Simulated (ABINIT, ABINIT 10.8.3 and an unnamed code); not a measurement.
## Do two plane-wave codes agree on SiC (Moissanite)?

At matched settings, how closely do two programs agree for SiC (Moissanite)?

Main program and level: ABINIT 10.8.3 and the unnamed code; PBE and many-body steps on it, plane waves.

Most raw output is cut from this account.

## Step 1: Set-up

It takes space group P6_3mc (No. 186, hexagonal). Conventional cell: a = 3.081 Å, b = 3.081 Å, c = 15.125 Å, α = 90.00°, β = 90.00°, γ = 120.00°. Nearest to Si lie 4 C at 1.88 to 1.90 Å. Nearest to Si lie 4 C at 1.89 Å. Nearest to C lie 4 Si at 1.88 to 1.89 Å. C has 4 Si at 1.89 Å nearest. Nearest to C lie 4 Si at 1.89 to 1.90 Å. Farther neighbours are not listed.

The cell and positions come from the Crystallography Open Database and are kept as given unless a step says otherwise.

## Step 2: Empty states on the mesh, 6×6×1 mesh, 653 bands

This step: ABINIT 10.8.3; DFT, PBE, plane waves, norm-conserving pseudopotentials.

The sums over transitions need many empty states on a uniform mesh; this step solves for them.

Contents of run.abi:

```
acell 3*1.0 Angstrom
rprim 
  3.081000000023 -0.000000000005 0.000000000000
  -1.540500000007 2.668224269083 0.000000000000
  0.000000000000 0.000000000000 15.124800000000
ntypat 2
znucl 14 6
natom 12
typat 1 1 1 1 1 1 2 2 2 2 2 2
xred 
  0.000000000000 0.000000000000 0.000000000000
  0.000000000000 0.000000000000 0.500000000000
  0.333333333333 0.666666666667 0.166400000000
  0.666666666667 0.333333333333 0.666400000000
  0.666666666667 0.333333333333 0.332900000000
  0.333333333333 0.666666666667 0.832900000000
  0.333333333333 0.666666666667 0.041200000000
  0.666666666667 0.333333333333 0.541200000000
  0.666666666667 0.333333333333 0.208000000000
  0.333333333333 0.666666666667 0.708000000000
  0.000000000000 0.000000000000 0.374600000000
  0.000000000000 0.000000000000 0.874600000000
pp_dirpath "pseudos"
pseudos "Si.upf, C.upf"
ecut 37
ngkpt 6 6 1
nshiftk 1
shiftk 0 0 0
kptopt 1
chksymbreak 0
iscf -2
irdden 1
istwfk *1
nband 653
nbdbuf 58
tolwfr 1e-09
nstep 60
prtvol 0
indata_prefix "in"
outdata_prefix "out"
tmpdata_prefix "tmp"
```

Launch:

```bash
$ OMP_NUM_THREADS=1 mpirun -n 8 abinit run.abi > log
```

Numbers from this step:

```
gap                                                           : 2.017 eV
k of the valence top                                          : 0, 0, 0
k of the conduction bottom                                    : 0.5, 0, 0
least direct gap                                              : 3.123 eV
k points computed                                             : 7
lowest point of the top converged band, above the valence top : 144.1210 eV
```

On this mesh the gap is 2.017 eV.

The density comes from a self-consistent run that is not shown.

## Step 3: Screening, 6×6×1 mesh, 257 bands, screening to 141.5 eV

The RPA dielectric matrix is built and inverted for each q.

This step: RPA screening on PBE, plane waves, norm-conserving pseudopotentials.

Edit run.abi of step 2 so:

```diff
@@ -30,10 +30,11 @@
 chksymbreak 0
-iscf -2
-irdden 1
 istwfk *1
-nband 653
-nbdbuf 58
-tolwfr 1e-09
-nstep 60
-prtvol 0
+occopt 1
+irdwfk 1
+optdriver 3
+nband 257
+ecuteps 5.2
+inclvkb 2
+awtr 1
+symchi 1
 indata_prefix "in"
```

Numbers from this step:

| Property | Result |
| --- | --- |
| ε∞ with local fields, on this mesh, along the program's q direction | 6.978 |
| the same without local fields | 7.626 |
| plasma frequency | 23.07 eV |
| plane waves in the screening matrix | 431 |

Local fields lower ε∞ by 8 %. On a Γ-centred mesh this coarse the value itself is usually too large, while a short band sum pulls it down.

## Step 4: ABINIT, norm-conserving, Godby-Needs plasmon pole

The self-energy is evaluated for the states that the input lists, and the levels follow from it, in one-shot runs by the linearised quasiparticle equation.

This step: G0W0 on PBE, plane waves, norm-conserving pseudopotentials.

Edit run.abi of step 3 so:

```diff
@@ -33,8 +33,17 @@
 irdwfk 1
-optdriver 3
+optdriver 4
 nband 257
+gwcalctyp 0
+ecutsigx 37
+symsigma 1
+nkptgw 2
+kptgw 
+  0.0000000000 0.0000000000 0.0000000000
+  0.5000000000 0.0000000000 0.0000000000
+bdgw 
+  23 26
+  23 26
 ecuteps 5.2
-inclvkb 2
-awtr 1
-symchi 1
+irdscr 1
+ppmodel 1
 indata_prefix "in"
```

This step gave:

| Quantity | Value |
| --- | --- |
| G0W0 gap on the points computed | 2.649 eV |
| starting gap on the mesh | 2.017 eV |
| k of the valence top | 0, 0, 0 |
| k of the conduction bottom | 0.5, 0, 0 |
| Z at the valence top | 0.794 |
| Z at the conduction bottom | 0.818 |
| least direct G0W0 gap on the computed points | 3.91 eV |

The gap on the mesh goes from 2.02 eV to 2.65 eV, a correction of +0.63 eV.

## Step 5: Screening, 6×6×1 mesh, 257 bands, screening to 141.5 eV

This step: RPA screening on PBE, plane waves, norm-conserving pseudopotentials.

Edit run.abi of step 4 so:

```diff
@@ -33,17 +33,14 @@
 irdwfk 1
-optdriver 4
+optdriver 3
 nband 257
-gwcalctyp 0
-ecutsigx 37
-symsigma 1
-nkptgw 2
-kptgw 
-  0.0000000000 0.0000000000 0.0000000000
-  0.5000000000 0.0000000000 0.0000000000
-bdgw 
-  23 26
-  23 26
 ecuteps 5.2
-irdscr 1
-ppmodel 1
+inclvkb 2
+awtr 1
+symchi 1
+gwcalctyp 2
+nfreqre 16
+freqremax 40 eV
+nfreqim 8
+spmeth 1
+nomegasf 120
 indata_prefix "in"
```

This step gave:

```yaml
eps_infinity_with_local_fields_on_this_mesh_along_the_program_s_q_direction: 7.000
the_same_without_local_fields: 7.651
plasma_frequency: 23.07 eV
plane_waves_in_the_screening_matrix: 431
```

## Step 6: ABINIT, norm-conserving, contour deformation

This step: G0W0 on PBE, plane waves, norm-conserving pseudopotentials.

Edit run.abi of step 5 so:

```diff
@@ -33,14 +33,17 @@
 irdwfk 1
-optdriver 3
+optdriver 4
 nband 257
+gwcalctyp 2
+ecutsigx 37
+symsigma 1
+nkptgw 2
+kptgw 
+  0.0000000000 0.0000000000 0.0000000000
+  0.5000000000 0.0000000000 0.0000000000
+bdgw 
+  23 26
+  23 26
 ecuteps 5.2
-inclvkb 2
-awtr 1
-symchi 1
-gwcalctyp 2
-nfreqre 16
-freqremax 40 eV
-nfreqim 8
-spmeth 1
-nomegasf 120
+irdscr 1
+gwmem 01
 indata_prefix "in"
```

Numbers from this step:

- G0W0 gap on the points computed: 2.701 eV
- starting gap on the mesh: 2.017 eV
- k of the valence top: 0, 0, 0
- k of the conduction bottom: 0.5, 0, 0
- Z at the valence top: 0.789
- Z at the conduction bottom: 0.813
- least direct G0W0 gap on the computed points: 3.952 eV

Against G0W0 in ABINIT (6×6×1 mesh, 257 bands, screening to 141.5 eV, Godby-Needs plasmon pole), the gap moves by +0.052 eV.

## Step 7: unnamed code, norm-conserving, Godby-Needs plasmon pole

This step: unnamed code; G0W0 on PBE, plane waves, norm-conserving pseudopotentials.

Now the one-shot GW correction: screening in the RPA, then the self-energy of the levels asked for.

Contents of input.yaml:

```yaml
crystal:
  lattice:
    - [3.081, 0.0, 0.0]
    - [-1.5405, 2.6682242691, 0.0]
    - [0.0, 0.0, 15.1248]
  atoms:
    - { symbol: Si, position: [0.0, 0.0, 0.0] }
    - { symbol: Si, position: [0.0, 0.0, 0.5] }
    - { symbol: Si, position: [0.3333333333, 0.6666666667, 0.1664] }
    - { symbol: Si, position: [0.6666666667, 0.3333333333, 0.6664] }
    - { symbol: Si, position: [0.6666666667, 0.3333333333, 0.3329] }
    - { symbol: Si, position: [0.3333333333, 0.6666666667, 0.8329] }
    - { symbol: C, position: [0.3333333333, 0.6666666667, 0.0412] }
    - { symbol: C, position: [0.6666666667, 0.3333333333, 0.5412] }
    - { symbol: C, position: [0.6666666667, 0.3333333333, 0.208] }
    - { symbol: C, position: [0.3333333333, 0.6666666667, 0.708] }
    - { symbol: C, position: [0.0, 0.0, 0.3746] }
    - { symbol: C, position: [0.0, 0.0, 0.8746] }
kpoints:
  mp_grid: { grid: [6, 6, 1] }
hamiltonian:
  xc: pbe
  pseudopotentials: { kind: nc, accuracy: standard }
scf:
  occupations: { method: fixed }
gw:
  n_empty_bands: 233
  ecut_chi: 141.5
  qp_bands: [v2, c2]
  qp_kpoints: [[0.0, 0.0, 0.0], [0.5, 0.0, 0.0]]
  screening: { model: godby_needs }
  pair_densities: pseudo
  plasmon_pole_fit_frequency: 23.0715
basis:
  ecutwfc: 1006.82
```

Launch:

```bash
$ dft run input.yaml --threads 8 --pin off --max-ram 14745MiB --backend cpu --events-out ev --progress --plain --runs-dir out
```

It took 40 s on 8 threads; peak memory 4.3 GiB.

This step gave:

```
G0W0 gap on the points computed : 2.685 eV
starting gap on the mesh        : 2.017 eV
Z at the valence top            : 0.7937
Z at the conduction bottom      : 0.8172
k of the valence top            : 0, 0, 0
k of the conduction bottom      : 0, -0.5, 0
gap by the linearised equation  : 2.686 eV
```

Against G0W0 in ABINIT (6×6×1 mesh, 257 bands, screening to 141.5 eV, Godby-Needs plasmon pole), the gap moves by +0.036 eV.

## Step 8: unnamed code, PAW, contour deformation

This step: G0W0 on PBE, plane waves, PAW.

Edit input.yaml of step 7 so:

```diff
@@ -22,3 +22,2 @@
   xc: pbe
-  pseudopotentials: { kind: nc, accuracy: standard }
 scf:
@@ -30,6 +29,2 @@
   qp_kpoints: [[0.0, 0.0, 0.0], [0.5, 0.0, 0.0]]
-  screening: { model: godby_needs }
-  pair_densities: pseudo
-  plasmon_pole_fit_frequency: 23.0715
-basis:
-  ecutwfc: 1006.82
+  screening: { model: contour_deformation }
```

Wall time 27 s (8 threads); peak memory 1.9 GiB; 3.4 min of CPU time.

This step gave:

```yaml
g0w0_gap_on_the_points_computed: 2.757 eV
starting_gap_on_the_mesh: 2.013 eV
z_at_the_valence_top: 0.7899
z_at_the_conduction_bottom: 0.8148
k_of_the_valence_top: 0, 0, 0
k_of_the_conduction_bottom: 0, -0.5, 0
gap_by_the_linearised_equation: 2.759 eV
```

Against G0W0 in ABINIT (6×6×1 mesh, 257 bands, screening to 141.5 eV, contour deformation), the gap moves by +0.056 eV.

## Step 9: unnamed code, norm-conserving, contour deformation

This step: G0W0 on PBE, plane waves, norm-conserving pseudopotentials.

Edit input.yaml of step 8 so:

```diff
@@ -22,2 +22,3 @@
   xc: pbe
+  pseudopotentials: { kind: nc, accuracy: standard }
 scf:
@@ -30 +31,4 @@
   screening: { model: contour_deformation }
+  pair_densities: pseudo
+basis:
+  ecutwfc: 1006.82
```

Run time: 45 s. Hardware: 8 threads; peak memory 4.3 GiB.

This step gave:

| Property | Result |
| --- | --- |
| G0W0 gap on the points computed | 2.719 eV |
| starting gap on the mesh | 2.017 eV |
| k of the valence top | 0, 0, 0 |
| k of the conduction bottom | 0, -0.5, 0 |
| gap by the linearised equation | 2.721 eV |

Against G0W0 in ABINIT (6×6×1 mesh, 257 bands, screening to 141.5 eV, contour deformation), the gap moves by +0.018 eV.

## Step 10: The runs together

Times are wall times on the hardware named with each run, good to a factor of about two.

```tsv
run	mesh	bands	screening cutoff (eV)	DFT gap (eV)	gap on the mesh (eV)	direct (eV)	ε∞ used	time
ABINIT, norm-conserving, Godby-Needs plasmon pole	6×6×1	257	141.5	2.017	2.649	3.910	6.98	-
ABINIT, norm-conserving, contour deformation	6×6×1	257	141.5	2.017	2.701	3.952	7.00	-
unnamed code, norm-conserving, Godby-Needs plasmon pole	6×6×1	257	141.5	2.017	2.685	-	6.97	40 s
unnamed code, PAW, contour deformation	6×6×1	257	141.5	2.013	2.757	-	7.01	27 s
unnamed code, norm-conserving, contour deformation	6×6×1	257	141.5	2.017	2.719	-	6.97	45 s
```

## Step 11: Outcome

* ABINIT, norm-conserving, Godby-Needs plasmon pole: 2.649 eV
* ABINIT, norm-conserving, contour deformation: 2.701 eV
* the unnamed code, norm-conserving, Godby-Needs plasmon pole: 2.685 eV
* the unnamed code, PAW, contour deformation: 2.757 eV
* the unnamed code, norm-conserving, contour deformation: 2.719 eV
* known limits: not at the basis limit; coarse k mesh

unnamed code, norm-conserving, Godby-Needs plasmon pole lies +0.036 eV from ABINIT, norm-conserving, Godby-Needs plasmon pole; the starts differ by −0.0003 eV and the shifts by +0.037 eV. The unnamed code, PAW, contour deformation lies +0.056 eV from ABINIT, norm-conserving, contour deformation; the starts differ by −0.004 eV and the shifts by +0.060 eV. The unnamed code, norm-conserving, contour deformation lies +0.018 eV from ABINIT, norm-conserving, contour deformation; the starts differ by −0.0003 eV and the shifts by +0.019 eV. Rows with PAW differ in potentials and in the treatment of core-valence exchange; only pairs with norm-conserving files and the same frequency model test the programs themselves. The unnamed code builds its density on the GW mesh itself and its time holds the whole chain; ABINIT read a density from a denser mesh. Bands and cutoff are finite, so the gap is not at the basis limit. The miss can reach some tenths of an eV and take either sign; the mesh is an error of its own. In the G0W0 runs levels were corrected at 2 k points alone, so a gap called «on the mesh» is the least over those, and an edge elsewhere would be missed. The 6×6×1 mesh is coarse for this cell (its supercell is 15 Å along the shortest edge). The RPA ε∞ on it, from the PBE start, is 6.93 and 6.98; such meshes misread the long-range screening, most where the gap is narrow.

[Paths, hosts, dates, memory and timing lines, banners, echoed tables and standing remarks are left out of the program output.]

[Logs are printed without paths, hosts, clocks, repeated set-up lines and the standing remarks that a program may print on its own settings, such as how far it seeks lower states.]

[Runs of the session that timed out or met a known fault of the program may be left out.]

[Hosts, paths, dates, database ids (printed as entryN), source tags and the programs' standing remarks are cut or masked in the printed files.]

[G0W0 gaps are taken among the corrected bands and points alone; a level outside them can change the order at an edge.]

[Where the unnamed code stands beside ABINIT at settings called matched, ABINIT's density can come from a denser mesh and the files from another edition; pairs whose starting gaps differed by over 0.03 eV were left out, so agreement reads better than it is.]
